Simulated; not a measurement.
**TiO2 (model structure) sheet: optical absorption**

A sheet has no bulk dielectric constant, so the results for TiO2 (model structure) are given per area. The structure is a model built here, which may or may not match a known phase. The cell given below was relaxed beforehand with the program.

Calculated with an electronic-structure code; DFT, PBE, plane-wave PAW, default files, scalar-relativistic, independent-particle optical response without local fields.

## 1. The structure

The cell holds 3 atoms: 1 Ti and 2 O. Its edges and angles: a = 2.989 Å, b = 2.989 Å, c = 28.414 Å, α = 90.0°, β = 90.0°, γ = 120.0°. All S replaced by O in a single layer of TiS2. Vacuum lies along c.

As a file:

```cif
data_structure
_symmetry_space_group_name_H-M 'P 1'
_symmetry_Int_Tables_number 1
_cell_length_a 2.9892
_cell_length_b 2.9892
_cell_length_c 28.4145
_cell_angle_alpha 90.000
_cell_angle_beta 90.000
_cell_angle_gamma 120.000
_cell_volume 219.88
loop_
_atom_site_label
_atom_site_type_symbol
_atom_site_fract_x
_atom_site_fract_y
_atom_site_fract_z
_atom_site_occupancy
Ti1 Ti 0.00000 0.00000 0.33165 1
O2 O 0.33333 0.66667 0.29769 1
O3 O 0.66667 0.33333 0.36562 1
```

## 2. Ground state and bands

The self-consistent density comes first; it also tells whether there is a gap, which decides the occupations and the need for a Drude term.

This step: DFT, PBE, plane-wave PAW, default files, scalar-relativistic, ground state.

File input.yaml:

```yaml
crystal:
  lattice:
    - [2.9891944467, 0.0, 0.0]
    - [-1.4945972233, 2.5887183277, 0.0]
    - [0.0, 0.0, 28.4144892136]
  atoms:
    - { symbol: Ti, position: [0.0, 0.0, 0.3316529792] }
    - { symbol: O, position: [0.3333333333, 0.6666666667, 0.2976892038] }
    - { symbol: O, position: [0.6666666667, 0.3333333333, 0.3656167546] }
  periodic: [true, true, false]
kpoints:
  mp_grid: { grid: [10, 10, 1] }
  band_path:
    path:
      - [0.0, 0.0, 0.0]
      - [0.5, 0.0, 0.0]
      - [0.33333333, 0.33333333, 0.0]
      - [0.0, 0.0, 0.0]
    npoints: 20
scf:
  occupations: { method: fermi_dirac, width: 0.05 }
  n_extra_bands: 7
hamiltonian:
  xc: pbe
  pseudopotentials: { kind: paw }
output:
  forces: true
  stress: true
  populations: true
  write_bands: true
```

Started as:

```sh
$ dft run input.yaml --threads 4 --pin off --max-ram 8192MiB --backend cpu --events-out ev --progress --plain --runs-dir out
```

Numbers of over 12 decimals in the logs are rounded to 6 here.

Log:

```text
scf.n_extra_bands = 7 over 12 filled bands (N_el = 24.0): the run solves 19 bands
Engine: dft, x86_64-unknown-linux-gnu
Pseudopotentials: kind: paw
Pseudopotential: Ti, paw, valence charge 12, recommended cutoff 420 eV (normal), Ti.paw
Pseudopotential: O, paw, valence charge 6, recommended cutoff 420 eV (normal), O.paw
Functional definition: PBE
  parameter kappa = 0.804
  parameter beta = 0.066725
  exchange = pbe_x(kappa = kappa, mu = beta*pi^2/3)
  correlation = pbe_c(beta = beta)
Crystal: 3 atoms, lattice volume = 219.877 Å³
Basis set: ecut = 420 eV, 4199 PW (Γ), exchange–correlation on 40×40×384 points (8 copies of the dense FFT grid, shifted against one another)
Bands: 19, of which v1, the nominal top of the filled ones, is band 12 counted from 1 (11 counted from 0)
Symmetry: 12 space group operations
Space group: P-3m1 (ITA 164), of the structure as read, at distance tolerance 6.0e-5 Å
k-points: 14 of 100
Non-local potential: Ti, projectors of the file, l = 0: 3, l = 1: 2, l = 2: 3, l = 3: 1
Non-local potential: O, projectors of the file, l = 0: 2, l = 1: 2, l = 2: 1
PAW form: soft (Blöchl's): semilocal exchange-correlation on the pseudo side does not see the compensation charge
PAW one-centre angular grid: Ti, 590 points (default); XC on 64 Gauss nodes
PAW one-centre angular grid: O, 110 points (default); XC on 64 Gauss nodes
Initial density: superposition of atomic densities (neutral atoms: chi_scale 0, normalization atom), corrected by the library's trained network
Initial wavefunctions: pseudopotential atomic-orbital guess
Functional: x = pbe(κ = 0.804, μ = 0.219515), c = pbe(β = 0.066725)
SCF iter   1: F=—  HF=-3638.318726 eV  |F-HF|=—  |Δ(HF+E_count)|=         —  Δρ=2.19e-3  dr2=4.10e-3  ethr=1.77e-3  ⟨swp⟩=11.0  Hψ=2114  notcnv=0
preconditioner: auto → none  [insulator: Δε(μ)=2.705 eV  Ē_g=12.093 eV  σ=0.050 eV  W_gap=1.00  n_scr=16 (ndim 8)  ℏωp=10.0 eV  f_vac=0.825  D(μ)=0.00/eV (n_scr^D=0)  ε∞_Penn≈1.7]
SCF iter   2: F=—  HF=-3638.318917 eV  |F-HF|=—  |Δ(HF+E_count)|=   1.91e-4  Δρ=1.70e-3  dr2=5.42e-3  ethr=1.71e-5  ⟨swp⟩=3.6  Hψ=768  notcnv=0  defer=27
SCF iter   3: F=—  HF=-3638.318563 eV  |F-HF|=—  |Δ(HF+E_count)|=   3.54e-4  Δρ=1.14e-3  dr2=2.58e-3  ethr=1.71e-5  ⟨swp⟩=3.2  Hψ=524  notcnv=0  defer=27
SCF iter   4: F=—  HF=-3638.318357 eV  |F-HF|=—  |Δ(HF+E_count)|=   2.06e-4  Δρ=5.25e-4  dr2=5.22e-4  ethr=1.07e-5  ⟨swp⟩=1.4  Hψ=280  notcnv=0  defer=27
SCF iter   5: F=—  HF=-3638.318393 eV  |F-HF|=—  |Δ(HF+E_count)|=   3.52e-5  Δρ=7.06e-5  dr2=8.31e-6  ethr=2.17e-6  ⟨swp⟩=2.6  Hψ=388  notcnv=0  defer=27
SCF iter   6: F=—  HF=-3638.318447 eV  |F-HF|=—  |Δ(HF+E_count)|=   5.45e-5  Δρ=3.35e-5  dr2=1.36e-6  ethr=3.46e-8  ⟨swp⟩=2.9  Hψ=493  notcnv=0  defer=27
SCF iter   7: F=-3638.318448 eV  HF=-3638.318448 eV  |F-HF|=5.49e-8  |Δ(HF+E_count)|=   5.33e-7  Δρ=8.67e-6  dr2=9.88e-8  ethr=4.17e-10  ⟨swp⟩=17.9  Hψ=2097  notcnv=0
SCF 1 converged in 7 iterations: F = -3638.318448 eV  dr2 = 9.88e-8
  greatest PAW one-centre occupation: 0.999 electrons in one spin orbital (limit 2), on the Ti atom at site 0 (counted from 0), in its partial waves of l = 0
NSCF: frozen V_eff on 61 k-points
SCF converged after 7 iterations
Free energy (F): -3638.318448 eV
Harris-Foulkes:  -3638.318448 eV  (|F-HF|=5.49e-8)
Internal energy: -3638.318448 eV  (E = F + TS)
E sigma→0 (E₀):  -3638.318448 eV
Fermi energy:    -6.897609 eV
--- Per-component energies (eV) ---
  E_band       = -598.010083
  E_kinetic    = 622.117017
  E_local      = -42967.302478  (includes V_loc(G=0)·N_el)
  E_nonlocal   = 98.331852
  E_hartree    = 21099.029534
  E_xc         = -246.083531
  E_vxc        = -311.592488  (∫ρ·V_xc dr)
  E_paw        = -1360.705336  (= ΣΔE_a)
  E_vpaw       = -237.610732  (= ΣTr[D̂ρ^β])
  E_aug_tail   = 0.005133  (compensation charges beyond the density's cutoff)
  E_ewald      = 19116.289362
  E_smearing   = -0.000000  (= −TS)
  E_closure    = -0.000000  (closes the sum)
  Σ components = -3638.318448   (vs F -3638.318448, Δ=0.00e0)
--- Forces (eV/Å), atoms counted from 1 ---
  atom   1  Ti     0.00000000    -0.00000000     0.00000000
  atom   2  O      0.00000000    -0.00000000     0.00301936
  atom   3  O     -0.00000000     0.00000000    -0.00301936
  max |Σ_I F_I| component: 9.25e-18 eV/Å
--- 2D stress c σ (N/m, compression-positive) ---
        0.006953      -0.000000       0.000000
        0.000000       0.006953       0.000000
        0.000000       0.000000       0.000000
  P = ½ c Tr σ = 0.0070 N/m
--- Band table (eV; the first three rows and the last of 14) ---
  k-point 0: bands = [... 8 lower, -11.9084, -8.9363, -8.4721, -8.4721, -5.5813, -5.5813, -3.8756, -1.3994 (-1.3994°), ... 3 higher]
  k-point 1: bands = [... 8 lower, -11.7876, -8.9898, -8.7066, -8.6863, -5.4475, -5.3506, -3.9151, -1.7369 (-1.7368°), ... 3 higher]
  k-point 2: bands = [... 8 lower, -11.4334, -9.9473, -9.1042, -8.3894, -5.2557, -4.9123, -4.0520, -2.2408, ... 3 higher]
  k-point 13: bands = [... 8 lower, -10.9394, -9.8447, -9.7660, -9.2158, -5.3271, -4.3702, -4.2940, -2.0221, ... 3 higher]
  ° read free of the cell's end (the report's vacuum.weakly_bound_levels)
--- Löwdin populations: 3 sites ---
  site symbol       q [e]
     0     Ti     10.6509
     1      O      6.6271
     2      O      6.6271
  spilling = 0.003952 (of n_electrons = 24.000000)
```

Run time: 3 s. Hardware: 4 threads of Intel Xeon 6975P-C (Granite Rapids), shared host; peak memory 0.56 GiB; 7.3 s of CPU time.

Numbers from this step:

```
free energy                  : -3638.3184 eV
Fermi energy                 : -6.898 eV
gap by band count            : 2.720 eV
electrons                    : 24
symmetry operations          : 12
gap on the k-mesh            : 2.720 eV
gap on the path              : 2.706 eV
least direct gap on the path : 2.891 eV
```

There is a gap, 2.71 eV on the path, so no carriers' term is needed.

Electronic bands along the path, in eV, zero at the Fermi level; v1 is the highest filled band, c1 the lowest empty one:

```tsv
point	v4	v3	v2	v1	c1	c2	c3	c4
Γ	-5.01	-2.04	-1.57	-1.57	1.32	1.32	3.02	5.50
halfway	-4.38	-3.42	-2.39	-1.44	1.71	2.17	2.74	4.53
M	-3.94	-3.08	-2.60	-2.04	1.56	2.35	2.42	4.93
halfway	-3.39	-3.33	-2.88	-2.14	1.63	2.43	2.50	4.93
K	-4.16	-2.83	-2.83	-2.46	1.53	2.59	2.59	4.89
halfway	-4.23	-3.30	-2.89	-1.41	2.01	2.14	2.62	4.67
Γ	-5.01	-2.04	-1.57	-1.57	1.32	1.32	3.02	5.50
```

## 3. Spectrum

The spectrum is a sum over vertical transitions between filled and empty bands at the fixed density, so many empty bands are needed.

This step: DFT, PBE, plane-wave PAW, default files, scalar-relativistic, independent-particle optical response without local fields.

input.yaml, the sections that differ from step 2:

```yaml
kpoints:
  mp_grid: { grid: [10, 10, 1] }
scf:
  occupations: { method: fixed }
output:
  optics:
    e_range: [0, 20]
    de: 0.05
    sigma: 0.1
    nscf_kmesh: { grid: [18, 18, 1] }
    bands: { spectra_wanted_up_to: 20 }
# crystal, hamiltonian: as in step 2
```

Log:

```text
[...]
Crystal: 3 atoms, lattice volume = 219.877 Å³
Basis set: ecut = 420 eV, 4199 PW (Γ)
Bands: 16, of which v1, the nominal top of the filled ones, is band 12 counted from 1 (11 counted from 0)
[... 1 set-up line left out ...]
[...]
k-points: 14 of 100
[...]
SCF iter   1: F=—  HF=-3638.318530 eV  |F-HF|=—  |Δ(HF+E_count)|=         —  Δρ=2.17e-3  dr2=3.93e-3  ethr=1.77e-3  ⟨swp⟩=6.1  Hψ=1349  notcnv=0  defer=19
[...]
SCF iter  10: F=-3638.318487 eV  HF=-3638.318487 eV  |F-HF|=2.18e-11  |Δ(HF+E_count)|=  1.91e-11  Δρ=3.35e-8  dr2=2.09e-12  ethr=1.00e-12  ⟨swp⟩=11.1  Hψ=1061  notcnv=0
SCF 1 converged in 10 iterations: F = -3638.318487 eV  dr2 = 2.09e-12
[...]
NSCF: frozen V_eff on 37 k-points
[...]
output.optics: what the bands over the 61 summed would add to eps1, eps2 and the energy-loss function is held between a lower and an upper bound (6 Lanczos steps). eps1, eps2 and their loss function (loss_summed_bands) are given on every row as the summed bands alone make them. Along an axis, on a row where the two bounds hold the loss function to about 1 % of the greater of itself and 0.5 % of |1/eps|, its cell (loss_completed) is given, with the completed eps1 and eps2 that it is formed of (a cell that is left empty reads nan in the table and null in the record). The two bounds hold it so along every axis on all 401 rows up to 20.000 eV. [rest of the remark cut]
SCF converged after 10 iterations
Free energy (F): -3638.318487 eV
[...]
Internal energy: -3638.318487 eV  (E = F + TS)
E sigma→0 (E₀):  -3638.318487 eV
Fermi energy:    -8.301187 eV
[...]
--- Band table (eV; the first three rows and the last of 14) ---
  k-point 0: bands = [... 8 lower, -11.9080, -8.9359, -8.4717, -8.4717, -5.5809, -5.5809, -3.8751, -1.3989]
  k-point 1: bands = [... 8 lower, -11.7873, -8.9894, -8.7063, -8.6860, -5.4471, -5.3502, -3.9147, -1.7363]
  k-point 2: bands = [... 8 lower, -11.4331, -9.9470, -9.1038, -8.3890, -5.2553, -4.9119, -4.0516, -2.2403]
  k-point 13: bands = [... 8 lower, -10.9390, -9.8443, -9.7656, -9.2155, -5.3267, -4.3698, -4.2936, -2.0217]
```

Elapsed: 18 s, on 4 threads; peak memory 1.1 GiB; 52 s of CPU time.

This step gave:

- static polarisability along x: 2.303 Å
- onset (0.5 % absorbance, or the direct gap if higher): 2.891 eV
- strongest absorbance peak: 7.161 eV
- peak absorbance: 18.14 %
- least direct gap on the mesh: 2.891 eV
- bands summed: 61
- spectra valid up to: 26.72 eV
- program's estimate of the k-sum error in Im epsilon: 0.09 %
- electrons in the f-sum: 13.24

The absorbance of the free sheet, E ∥ x or y has structure finer than the step of the table below, so its rows give means over 1 eV, whole bins alone (the curve runs from 0 to 20 eV). Peaks (eV: height): 3.7: 7.12, 4.4: 12.9, 5.5: 9.51, 6.0: 16.6, 7.2: 18.1, 8.0: 15.8, 9.8: 8.50.

Table of absorbance of the free sheet, E ∥ x or y by photon energy; means over each step:

```tsv
photon energy (eV)	absorbance of the free sheet, E ∥ x or y (%)
2	0
3	2.72
4	7.43
5	7.28
6	10.3
7	14.7
8	8.68
9	4.22
10	3.63
11	0.983
12	1.21
13	1.72
14	2.57
15	3.70
16	4.25
17	4.75
18	5.42
19	5.57
```

The Im polarisability per area, E ∥ x or y has structure finer than the step of the table below, so its rows give means over 0.5 eV, whole bins alone (the curve runs from 0 to 20 eV). Peaks (eV: height): 3.65: 3.29, 4.40: 5.31, 5.50: 3.01, 6.05: 5.21, 7.15: 4.93, 7.95: 3.76, 9.75: 1.50.

Table of Im polarisability per area, E ∥ x or y by photon energy; means over each step:

```tsv
photon energy (eV)	Im polarisability per area, E ∥ x or y (Å)
2.0	0
2.5	0.00271
3.0	1.41
3.5	2.89
4.0	2.35
4.5	3.99
5.0	2.37
5.5	2.14
6.0	3.26
6.5	3.64
7.0	4.45
7.5	2.58
8.0	2.48
8.5	0.886
9.0	0.790
9.5	0.774
10.0	0.620
10.5	0.174
11.0	0.140
11.5	0.151
12.0	0.162
12.5	0.179
13.0	0.209
13.5	0.256
14.0	0.292
14.5	0.338
15.0	0.422
15.5	0.417
16.0	0.434
16.5	0.473
17.0	0.422
17.5	0.500
18.0	0.511
18.5	0.471
19.0	0.558
19.5	0.432
```

Re polarisability per area, E ∥ x or y against photon energy:

photon energy (eV), Re polarisability per area, E ∥ x or y (Å) and a bar from the least value:
```
      0.0       2.30 ####################
      0.5       2.33 ####################
      1.0       2.40 #####################
      1.5       2.54 #####################
      2.0       2.80 ######################
      2.5       3.36 #########################
      3.0       4.57 ##############################
      3.5       3.32 #########################
      4.0       2.87 #######################
      4.5       0.30 ############
      5.0       1.18 ###############
      5.5       1.33 ################
      6.0       3.42 #########################
      6.5       0.63 #############
      7.0      -0.01 ##########
      7.5      -2.12 #
      8.0      -2.37 
      8.5      -1.43 ####
      9.0      -1.41 ####
      9.5      -0.72 #######
     10.0      -1.29 #####
     10.5      -0.86 #######
     11.0      -0.53 ########
     11.5      -0.39 #########
     12.0      -0.26 #########
     12.5      -0.15 ##########
     13.0      -0.08 ##########
     13.5       0.00 ##########
     14.0       0.03 ##########
     14.5       0.07 ###########
     15.0       0.04 ##########
     15.5       0.03 ##########
     16.0       0.03 ##########
     16.5       0.03 ##########
     17.0       0.02 ##########
     17.5      -0.01 ##########
     18.0      -0.05 ##########
     18.5      -0.07 ##########
     19.0      -0.12 ##########
     19.5      -0.04 ##########
     20.0      -0.20 #########
```

## 4. Static response with local fields

Perturbation theory gives the static response with local fields and the functional's kernel, and it needs no empty bands.

This step: DFT, PBE, plane-wave PAW, default files, scalar-relativistic, static field response by perturbation theory with local fields.

Changes to input.yaml since step 3:

```diff
@@ -17,8 +17,2 @@
   pseudopotentials: { kind: paw }
-output:
-  optics:
-    e_range: [0, 20]
-    de: 0.05
-    sigma: 0.1
-    nscf_kmesh: { grid: [18, 18, 1] }
-    bands: { spectra_wanted_up_to: 20 }
+dielectric: {}
```

Log:

```text
Warning: crystal.symmetry: narrowed to the stabiliser of the run's FFT grids — unitary ops 12 → 6. A dielectric: run reduces its k-points by its symmetry operations and, unless it solves one direction alone, fills in the field directions that it does not solve by them, which is exact only for operations that map its FFT grids onto themselves: under any other, a row that it fills in would bear another direction's share of the grids' error, or an atom's Born charges a like atom's. Excluded: 6 operations. The run can therefore solve more perturbations, solve them on more k-points, or both, and cost more. [rest of the remark cut]
[...]
Crystal: 3 atoms, lattice volume = 219.877 Å³
Basis set: ecut = 420 eV, 4199 PW (Γ), exchange–correlation on 40×40×384 points (8 copies of the dense FFT grid, shifted against one another)
Bands: 16, of which v1, the nominal top of the filled ones, is band 12 counted from 1 (11 counted from 0)
[... 1 set-up line left out ...]
k-points: 31 of 100 (irreducible under 2 space group operations, time reversal used)
[...]
SCF iter   1: F=—  HF=-3638.318630 eV  |F-HF|=—  |Δ(HF+E_count)|=         —  Δρ=2.18e-3  dr2=3.98e-3  ethr=1.77e-3  ⟨swp⟩=6.1  Hψ=3019  notcnv=0  defer=46
[...]
SCF iter  10: F=-3638.318448 eV  HF=-3638.318448 eV  |F-HF|=2.91e-11  |Δ(HF+E_count)|=  1.32e-11  Δρ=3.07e-8  dr2=1.22e-12  ethr=1.00e-12  ⟨swp⟩=10.6  Hψ=2228  notcnv=0
SCF 1 converged in 10 iterations: F = -3638.318448 eV  dr2 = 1.22e-12
[...]
DFPT response loops at Γ: preconditioner auto → none (the input reference at scf.mixing.eps_inf says where Resta's filter doesn't serve); β = 0.50; Broyden in place of MSR1
── the response to a field inside a basis, on 10×10×1 k-points: an SCF that follows is theirs, and a resumed run solves both again ──
Bands: 13, of which v1, the nominal top of the filled ones, is band 12 counted from 1 (11 counted from 0)
k-points: 30 of 100 (irreducible under 2 space group operations, time reversal used)
[...]
Eigensolver: Dense (30 Hₖ)
SCF iter   1: F=—  HF=-3638.319122 eV  |F-HF|=—  |Δ(HF+E_count)|=         —  Δρ=1.77e-4  dr2=1.39e-5  ethr=1.00e-1
[...]
SCF iter   5: F=-3638.319124 eV  HF=-3638.319124 eV  |F-HF|=4.04e-9  |Δ(HF+E_count)|=   6.60e-8  Δρ=2.66e-6  dr2=3.81e-9  ethr=4.96e-10
SCF 1 converged in 5 iterations: F = -3638.319124 eV  dr2 = 3.81e-9
[...]
SCF converged after 10 iterations
Free energy (F): -3638.318448 eV
[...]
Internal energy: -3638.318448 eV  (E = F + TS)
E sigma→0 (E₀):  -3638.318448 eV
Fermi energy:    -8.301320 eV
[...]
--- Band table (eV; the first three rows and the last of 31) ---
  k-point 0: bands = [... 8 lower, -11.9081, -8.9361, -8.4718, -8.4718, -5.5810, -5.5810, -3.8753, -1.3991]
  k-point 1: bands = [... 8 lower, -11.7875, -8.9896, -8.7064, -8.6861, -5.4472, -5.3503, -3.9149, -1.7366]
  k-point 2: bands = [... 8 lower, -11.4332, -9.9471, -9.1039, -8.3892, -5.2554, -4.9121, -4.0517, -2.2405]
  k-point 30: bands = [... 8 lower, -10.6953, -10.0583, -9.9224, -8.8344, -5.1162, -4.4922, -4.3897, -2.0533]
--- Dielectric response (ions clamped): 3 representative field directions + reference, inside a basis on a mesh of 100 k-points (Σ response iterations 15) ---
  ε∞ (high-frequency dielectric tensor):
        2.001656    -0.000000    -0.000000
       -0.000000     2.001656    -0.000000
       -0.000000    -0.000000     1.105918
  α∞ (the layer's polarisability for a field applied outside it; Å, Gaussian; ε∞ is over the cell's 28.414 Å):
        2.264898    -0.000000    -0.000000
       -0.000000     2.264898    -0.000000
       -0.000000    -0.000000     0.239496
  Born effective charges Z* (e; rows j = field, columns β = displacement):
    site 0:
         7.03042   -0.00000   -0.00000
        -0.00000    7.03042    0.00000
        -0.00000   -0.00000    0.69769
    site 1:
        -3.51521    0.00000    0.00000
         0.00000   -3.51521   -0.00000
         0.00000    0.00000   -0.34884
    site 2:
        -3.51521    0.00000    0.00000
         0.00000   -3.51521   -0.00000
         0.00000   -0.00000   -0.34884
  Z* charge neutrality: 3.074e-3 e pre-enforcement
  solved inside a basis spanned on kpoints, on 10×10×1 k-points, its susceptibility summed on 14×14×1: ε∞ is read to err by 4.8e-3, Z* by 2.7e-2 e (field_mesh: kpoints solves on kpoints); Z* is corrected for what the basis lacks
```

Wall time 20 s (4 threads); peak memory 0.9 GiB.

This step gave:

```
static polarisability along x : 2.265 Å
```

Polarisability per area with local fields (Å):

```
2.26 0.00 0.00
0.00 2.26 0.00
0.00 0.00 0.24
```

Diagonal elements. Born, by row:

```tsv
atom	Z*xx (e)	Z*yy (e)	Z*zz (e)
Ti1	7.03	7.03	0.698
O2	-3.515	-3.515	-0.349
O3	-3.515	-3.515	-0.349
```

The principal values of the polarisability per area with local fields are 0.24, 2.26 and 2.26 Å.

## 5. Results

```json
{
  "gap on the path": "2.71 eV",
  "least direct gap on the path": "2.89 eV",
  "static polarisability along x": "2.30 Å",
  "onset (0.5 % absorbance, or the direct gap if higher)": "2.89 eV",
  "strongest absorbance peak": "7.16 eV",
  "peak absorbance": "18.1 %",
  "static polarisability along x (static response with local fields)": "2.26 Å"
}
```

What this shows: At this level (PBE, independent particles) the TiO2 sheet has a static in-plane polarisability of 2.30 Å (2.26 Å with local fields) and absorbs 0.0 % of green light at normal incidence. The gap is indirect (2.71 eV), so absorption without phonons can begin only at the direct gap of 2.89 eV. Lines 0.1 eV wide carry a tail of absorption under the direct gap, past the threshold already at 2.82 eV. In the base run the highest peak of the absorbance is 18.1 % of normally incident light, at 7.16 eV (E ∥ x, up to 20 eV). With local fields and the functional's kernel the static response is 2.26 against 2.30 for independent particles (-2 %). In the base spectrum excitons and phonon-assisted transitions are missing, and so are local fields; PBE gaps are as a rule too small, which pulls the onset down and the polarisability up. In the base run ε includes the program's bounded estimate of what the bands above those summed add. In the base run the cell is 28.4 Å high, and the in-plane polarisability is (ε − 1) times that height over 4π; a run in another cell uses its own height.

[Logs are printed without paths, hosts, clocks, repeated set-up lines and the standing remarks that a program may print on its own settings, such as how far it seeks lower states.]

[Hosts, paths, dates, database ids (printed as entryN), source tags and the programs' standing remarks are cut or masked in the printed files.]
